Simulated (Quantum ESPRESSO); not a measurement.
**Collinear magnetic orders of MnS2 (Hauerite) with Quantum ESPRESSO**

Aim: find out which collinear order of MnS2 (Hauerite) costs least.

Program: Quantum ESPRESSO 7.5. Level of theory: LDA with U = 4 eV on Mn d (ortho-atomic projectors); plane waves with GBRV 1.5 LDA potentials, no spin-orbit coupling. Results are calculated unless marked as measured.

## 1. Starting point

The structure is cubic, space group Pa-3 (No. 205). The conventional cell has a = 6.097 Å, b = 6.097 Å, c = 6.097 Å, α = 90.00°, β = 90.00°, γ = 90.00°. Mn has 6 S at 2.59 Å nearest. S has 1 S at 2.09 Å and 3 Mn at 2.59 Å nearest. Farther neighbours and most contacts between anions are not listed.

The cell comes from the Crystallography Open Database.

## 2. Run 1, typed as ferro ++++

The signs are those of the starting moments on the seeded atoms, the atoms that are given a moment.

Input file pw.in:

```
&CONTROL
  calculation = 'scf'
  prefix = 'pwscf'
  outdir = './tmp'
  pseudo_dir = './pseudo'
  disk_io = 'nowf'
/
&SYSTEM
  ibrav = 0
  celldm(1) = 8
  nat = 12
  ntyp = 2
  ecutwfc = 40
  ecutrho = 280
  nbnd = 79
  occupations = 'smearing'
  smearing = 'fd'
  degauss = 0.00367493
  nspin = 2
  starting_magnetization(1) = 0.3
  starting_magnetization(2) = 0
/
&ELECTRONS
  conv_thr = 2.4d-08
  electron_maxstep = 150
  mixing_beta = 0.3
/
ATOMIC_SPECIES
Mn     54.9380 mn_lda_v1.5.uspp.F.UPF
S      32.0600 s_lda_v1.4.uspp.F.UPF
CELL_PARAMETERS alat
   1.4402075227304    0.0000000000000    0.0000000000000
   0.0000000000000    1.4402075227304    0.0000000000000
   0.0000000000000    0.0000000000000    1.4402075227304
ATOMIC_POSITIONS crystal
Mn      0.0000000000    0.0000000000    0.0000000000
Mn      0.5000000000    0.0000000000    0.5000000000
Mn      0.5000000000    0.5000000000    0.0000000000
Mn      0.0000000000    0.5000000000    0.5000000000
S       0.4012000000    0.4012000000    0.4012000000
S       0.0988000000    0.5988000000    0.9012000000
S       0.9012000000    0.0988000000    0.5988000000
S       0.5988000000    0.9012000000    0.0988000000
S       0.5988000000    0.5988000000    0.5988000000
S       0.9012000000    0.4012000000    0.0988000000
S       0.0988000000    0.9012000000    0.4012000000
S       0.4012000000    0.0988000000    0.9012000000
K_POINTS automatic
4 4 4 0 0 0
HUBBARD {ortho-atomic}
U Mn-3d 4.0000
```

On the command line:

```
OMP_NUM_THREADS=1 mpirun -n 4 pw.x -nk 4 -in pw.in > pw.out
```

The program printed:

```text
Program PWSCF v.7.5 starts

     Message from routine setup:
     using ibrav=0 with symmetry is DISCOURAGED, use correct ibrav instead

     K-points division:     npool     =       4
     Subspace diagonalization in iterative solution of the eigenvalue problem:

     G-vector sticks info
     --------------------
     sticks:   dense  smooth     PW     G-vecs:    dense   smooth      PW
     Sum        2965    1693    489               121265    52299    8217

     Using Slab Decomposition

     bravais-lattice index     =            0
     lattice parameter (alat)  =       8.0000  a.u.
     unit-cell volume          =    1529.4849 (a.u.)^3
     number of atoms/cell      =           12
     number of atomic types    =            2
     number of electrons       =       108.00
     number of Kohn-Sham states=           79
     kinetic-energy cutoff     =      40.0000  Ry
     charge density cutoff     =     280.0000  Ry
     scf convergence threshold =      2.4E-08
     mixing beta               =       0.3000
     number of iterations used =            8  plain     mixing
     Exchange-correlation=  SLA  PZ   NOGX NOGC
                           (   1   1   0   0   0   0   0)
     Hubbard projectors: ortho-atomic
     Hubbard parameters of DFT+U (Dudarev formulation) in eV:
     U(Mn-3d) =  4.0000

     Internal variables: lda_plus_u =T, lda_plus_u_kind = 0

     Internal variables: orbital_resolved =F, hub_pot_fix =F, apply_U = F

     celldm(1)=   8.000000  celldm(2)=   0.000000  celldm(3)=   0.000000
     celldm(4)=   0.000000  celldm(5)=   0.000000  celldm(6)=   0.000000

     crystal axes: (cart. coord. in units of alat)
               a(1) = (   1.440208   0.000000   0.000000 )
               a(2) = (   0.000000   1.440208   0.000000 )
               a(3) = (   0.000000   0.000000   1.440208 )

     reciprocal axes: (cart. coord. in units 2 pi/alat)
               b(1) = (  0.694344  0.000000  0.000000 )
               b(2) = (  0.000000  0.694344  0.000000 )
               b(3) = (  0.000000  0.000000  0.694344 )

     PseudoPot. # 1 for Mn read from file:
     mn_lda_v1.5.uspp.F.UPF
     Pseudo is Ultrasoft + core correction, Zval = 15.0
     Generated by new atomic code, or converted to UPF format
     Using radial grid of  859 points,  6 beta functions with:
                l(1) =   0
                l(2) =   0
                l(3) =   1
                l(4) =   1
                l(5) =   2
                l(6) =   2
     Q(r) pseudized with  8 coefficients,  rinner =    0.950   0.950   0.950
                                                       0.950   0.950

     PseudoPot. # 2 for S  read from file:
     s_lda_v1.4.uspp.F.UPF
     Pseudo is Ultrasoft + core correction, Zval =  6.0
     Generated by new atomic code, or converted to UPF format
     Using radial grid of  907 points,  6 beta functions with:
                l(1) =   0
                l(2) =   0
                l(3) =   1
                l(4) =   1
                l(5) =   2
                l(6) =   2
     Q(r) pseudized with  8 coefficients,  rinner =    1.300   1.300   1.300
                                                       1.300   1.300

     atomic species   valence    mass     pseudopotential
     Mn               15.00    54.93800     Mn( 1.00)
     S                 6.00    32.06000     S ( 1.00)

     Starting magnetic structure
     atomic species   magnetization
     Mn              0.300
     S               0.000

     24 Sym. Ops., with inversion, found (18 have fractional translation)

   Cartesian axes

     site n.     atom                  positions (alat units)
         1        Mn     tau(   1) = (   0.0000000   0.0000000   0.0000000  )
         2        Mn     tau(   2) = (   0.7201038   0.0000000   0.7201038  )
         3        Mn     tau(   3) = (   0.7201038   0.7201038   0.0000000  )
         4        Mn     tau(   4) = (   0.0000000   0.7201038   0.7201038  )
         5        S      tau(   5) = (   0.5778113   0.5778113   0.5778113  )
         6        S      tau(   6) = (   0.1422925   0.8623963   1.2979150  )
         7        S      tau(   7) = (   1.2979150   0.1422925   0.8623963  )
         8        S      tau(   8) = (   0.8623963   1.2979150   0.1422925  )
         9        S      tau(   9) = (   0.8623963   0.8623963   0.8623963  )
        10        S      tau(  10) = (   1.2979150   0.5778113   0.1422925  )
        11        S      tau(  11) = (   0.1422925   1.2979150   0.5778113  )
        12        S      tau(  12) = (   0.5778113   0.1422925   1.2979150  )

     number of k points=    11  Fermi-Dirac smearing, width (Ry)=  0.0037
                       cart. coord. in units 2pi/alat
        k(    1) = (   0.0000000   0.0000000   0.0000000), wk =   0.0156250
        k(    2) = (   0.0000000   0.0000000   0.1735861), wk =   0.0937500
        k(    3) = (   0.0000000   0.0000000  -0.3471722), wk =   0.0468750
        k(    4) = (   0.0000000   0.1735861   0.1735861), wk =   0.1875000
        k(    5) = (   0.0000000   0.1735861  -0.3471722), wk =   0.0937500
        [... 6 further k-points ...]

     Dense  grid:   121265 G-vectors     FFT dimensions: (  64,  64,  64)

     Smooth grid:    52299 G-vectors     FFT dimensions: (  48,  48,  48)

     Check: negative core charge=   -0.000027
     Generating pointlists ...
     new r_m :   0.2524 (alat units)  2.0191 (a.u.) for type    1
     new r_m :   0.2033 (alat units)  1.6266 (a.u.) for type    2

     Initial potential from superposition of free atoms

     starting charge     105.9995, renormalised to     108.0000

     STARTING HUBBARD OCCUPATIONS:

     =================== HUBBARD OCCUPATIONS ===================
     ------------------------ ATOM    1 ------------------------
     Tr[ns(  1)] (up, down, total) =   5.00000  0.00000  5.00000
     Atomic magnetic moment for atom   1 =   5.00000
     [... lines left out ...]
     ------------------------ ATOM    2 ------------------------
     Tr[ns(  2)] (up, down, total) =   5.00000  0.00000  5.00000
     Atomic magnetic moment for atom   2 =   5.00000
     [... lines left out ...]
     ------------------------ ATOM    3 ------------------------
     Tr[ns(  3)] (up, down, total) =   5.00000  0.00000  5.00000
     Atomic magnetic moment for atom   3 =   5.00000
     [... lines left out ...]
     ------------------------ ATOM    4 ------------------------
     Tr[ns(  4)] (up, down, total) =   5.00000  0.00000  5.00000
     Atomic magnetic moment for atom   4 =   5.00000
     [... lines left out ...]
     Number of occupied Hubbard levels =   20.0000

     Atomic wfc used for Hubbard projectors are orthogonalized

     Starting wfcs are   84 randomized atomic wfcs

     Self-consistent Calculation

     iteration #  1     ecut=    40.00 Ry     beta= 0.30
     Davidson diagonalization with overlap
     ethr =  1.00E-02,  avg # of iterations =  5.0

     =================== HUBBARD OCCUPATIONS ===================
     ------------------------ ATOM    1 ------------------------
     Tr[ns(  1)] (up, down, total) =   4.89836  0.17981  5.07818
     Atomic magnetic moment for atom   1 =   4.71855
     [... lines left out ...]
     ------------------------ ATOM    2 ------------------------
     Tr[ns(  2)] (up, down, total) =   4.89836  0.17981  5.07818
     Atomic magnetic moment for atom   2 =   4.71855
     [... lines left out ...]
     ------------------------ ATOM    3 ------------------------
     Tr[ns(  3)] (up, down, total) =   4.89836  0.17981  5.07818
     Atomic magnetic moment for atom   3 =   4.71855
     [... lines left out ...]
     ------------------------ ATOM    4 ------------------------
     Tr[ns(  4)] (up, down, total) =   4.89836  0.17981  5.07818
     Atomic magnetic moment for atom   4 =   4.71855
     [... lines left out ...]
     Number of occupied Hubbard levels =   20.3127

     Threshold (ethr) on eigenvalues was too large:
     Diagonalizing with lowered threshold

     Davidson diagonalization with overlap
     ethr =  9.41E-04,  avg # of iterations =  1.9

     total energy              =   -1037.15654670 Ry
     estimated scf accuracy    <       1.10813483 Ry

     total magnetization       =    19.96 Bohr mag/cell
     absolute magnetization    =    19.96 Bohr mag/cell

     iteration #  2     ecut=    40.00 Ry     beta= 0.30
     Davidson diagonalization with overlap
     ethr =  1.03E-03,  avg # of iterations =  2.0

     total energy              =   -1037.33819229 Ry
     estimated scf accuracy    <       0.11533926 Ry

     total magnetization       =    20.00 Bohr mag/cell
     absolute magnetization    =    20.00 Bohr mag/cell

     iteration #  3     ecut=    40.00 Ry     beta= 0.30
     Davidson diagonalization with overlap
     ethr =  1.07E-04,  avg # of iterations =  7.5

     negative rho (up, down):  0.000E+00 1.462E-03

     total energy              =   -1037.35335736 Ry
     estimated scf accuracy    <       0.04915660 Ry

     total magnetization       =    20.00 Bohr mag/cell
     absolute magnetization    =    20.00 Bohr mag/cell

     [... further iterations left out ...]

     iteration #  9     ecut=    40.00 Ry     beta= 0.30
     Davidson diagonalization with overlap
     ethr =  1.46E-08,  avg # of iterations =  4.0

     negative rho (up, down):  0.000E+00 2.289E-03

     total energy              =   -1037.35860748 Ry
     estimated scf accuracy    <       0.00000011 Ry

     total magnetization       =    20.00 Bohr mag/cell
     absolute magnetization    =    20.00 Bohr mag/cell

     iteration # 10     ecut=    40.00 Ry     beta= 0.30
     Davidson diagonalization with overlap
     ethr =  1.03E-10,  avg # of iterations =  7.2

     negative rho (up, down):  0.000E+00 2.289E-03

     total energy              =   -1037.35860791 Ry
     estimated scf accuracy    <       0.00000003 Ry

     total magnetization       =    20.00 Bohr mag/cell
     absolute magnetization    =    20.00 Bohr mag/cell

     iteration # 11     ecut=    40.00 Ry     beta= 0.30
     Davidson diagonalization with overlap
     ethr =  2.34E-11,  avg # of iterations =  2.8

     negative rho (up, down):  0.000E+00 2.289E-03

     total energy              =   -1037.35860792 Ry
     estimated scf accuracy    <       0.00000003 Ry

     total magnetization       =    20.00 Bohr mag/cell
     absolute magnetization    =    20.00 Bohr mag/cell

     iteration # 12     ecut=    40.00 Ry     beta= 0.30
     Davidson diagonalization with overlap
     ethr =  2.34E-11,  avg # of iterations =  2.0

     negative rho (up, down):  0.000E+00 2.288E-03

     Magnetic moment per site  (integrated on atomic sphere of radius R)
     atom   1 (R=0.252)  charge= 13.1576  magn=  4.4198
     atom   2 (R=0.252)  charge= 13.1576  magn=  4.4198
     atom   3 (R=0.252)  charge= 13.1576  magn=  4.4198
     atom   4 (R=0.252)  charge= 13.1576  magn=  4.4198
     atom   5 (R=0.203)  charge=  3.1540  magn=  0.0556
     atom   6 (R=0.203)  charge=  3.1540  magn=  0.0556
     atom   7 (R=0.203)  charge=  3.1540  magn=  0.0556
     atom   8 (R=0.203)  charge=  3.1540  magn=  0.0556
     atom   9 (R=0.203)  charge=  3.1540  magn=  0.0556
     atom  10 (R=0.203)  charge=  3.1540  magn=  0.0556
     atom  11 (R=0.203)  charge=  3.1540  magn=  0.0556
     atom  12 (R=0.203)  charge=  3.1540  magn=  0.0556

     End of self-consistent calculation

     =================== HUBBARD OCCUPATIONS ===================
     ------------------------ ATOM    1 ------------------------
     Tr[ns(  1)] (up, down, total) =   4.96375  0.29580  5.25955
     Atomic magnetic moment for atom   1 =   4.66796
     [... lines left out ...]
     ------------------------ ATOM    2 ------------------------
     Tr[ns(  2)] (up, down, total) =   4.96375  0.29580  5.25955
     Atomic magnetic moment for atom   2 =   4.66796
     [... lines left out ...]
     ------------------------ ATOM    3 ------------------------
     Tr[ns(  3)] (up, down, total) =   4.96375  0.29580  5.25955
     Atomic magnetic moment for atom   3 =   4.66796
     [... lines left out ...]
     ------------------------ ATOM    4 ------------------------
     Tr[ns(  4)] (up, down, total) =   4.96375  0.29580  5.25955
     Atomic magnetic moment for atom   4 =   4.66796
     [... lines left out ...]
     Number of occupied Hubbard levels =   21.0382

     [... lines left out ...]
     the Fermi energy is     9.0661 ev

!    total energy              =   -1037.35860792 Ry
     estimated scf accuracy    <          1.0E-09 Ry
     smearing contrib. (-TS)   =      -0.00002607 Ry
     internal energy E=F+TS    =   -1037.35858186 Ry

     The total energy is F=E-TS. E is the sum of the following terms:
     one-electron contribution =    -592.85458620 Ry
     hartree contribution      =     334.67045550 Ry
     xc contribution           =    -172.77414216 Ry
     ewald contribution        =    -606.57718300 Ry
     Hubbard energy            =       0.17687401 Ry

     total magnetization       =    20.00 Bohr mag/cell
     absolute magnetization    =    20.00 Bohr mag/cell

     convergence has been achieved in  12 iterations

=------------------------------------------------------------------------------=
   JOB DONE.
=------------------------------------------------------------------------------=
```

Elapsed: 1.7 min, on 4 MPI ranks of Arm Neoverse V2, shared host; peak memory 1.2 GiB; 6.9 min of CPU time.

Spin moment in the atom's sphere by atom:

| atom | spin moment in the atom's sphere (μB) |
| --- | --- |
| Mn1 | 4.42 |
| Mn2 | 4.42 |
| Mn3 | 4.42 |
| Mn4 | 4.42 |
| S5 | 0.06 |
| S6 | 0.06 |
| S7 | 0.06 |
| S8 | 0.06 |
| S9 | 0.06 |
| S10 | 0.06 |
| S11 | 0.06 |
| S12 | 0.06 |

This step gave:

* smearing term TS: 3.55e-4 eV
* magnetization: 20.00 μB
* absolute magnetization: 20.00 μB
* final state: ferromagnetic

Spin density in the ac plane at fractional y = 0.000, with atoms of Mn within 0.2 Å of it.

Ten even steps from '0' (0.0 e/Å³) to '9' (6.8 e/Å³), each cell a mean:
```
72000000000000015
10000000000000001
00000000000000000
00000000000000000
00000000000000000
00000000000000000
00000000110000000
00000002751000000
00000003971000000
00000001320000000
00000000000000000
00000000000000000
00000000000000000
00000000000000000
00000000000000000
41000000000000003
94000000000000017
```
Columns run along a (6.1 Å), rows up along c (6.1 Å). Atoms in or near the plane, at fractional coordinates: Mn at (0.00, 0.00), Mn at (0.50, 0.50).

Valence density in the ac plane at fractional y = 0.000, with atoms of Mn within 0.2 Å of it. It is the smooth field of the valence electrons, not physical close to the nuclei.

Ten steps, logarithmic in the rise over the least value, from '0' (0 e/Å³) to '9' (16 e/Å³), each cell a mean:
```
98412344432211259
64212344321000135
21012344320000012
10001233210000122
21000112110001233
21000012221012343
32100024663123444
33211138996222344
43332148996212233
34432136884100123
34432112432000012
33321001111100001
22210000122210001
11100001233321001
43100001344431123
86310112344432248
98411233343321269
```
Columns run along a (6.1 Å), rows up along c (6.1 Å). Atoms in or near the plane, at fractional coordinates: Mn at (0.00, 0.00), Mn at (0.50, 0.50).

(Part 1 of 2 ends here.)

[Logs and program files are shortened in this print: banners, set-up blocks, solver, clock and traceback lines can be left out without a mark of their own.]

[Logs are printed without paths, hosts, clocks, repeated set-up lines and the standing remarks that a program may print on its own settings, such as how far it seeks lower states.]

[Hosts, paths, dates, database ids (printed as entryN), source tags and the programs' standing remarks are cut or masked in the printed files.]

[Where a cell is said to come from a database of computed structures, the database is the Materials Project.]
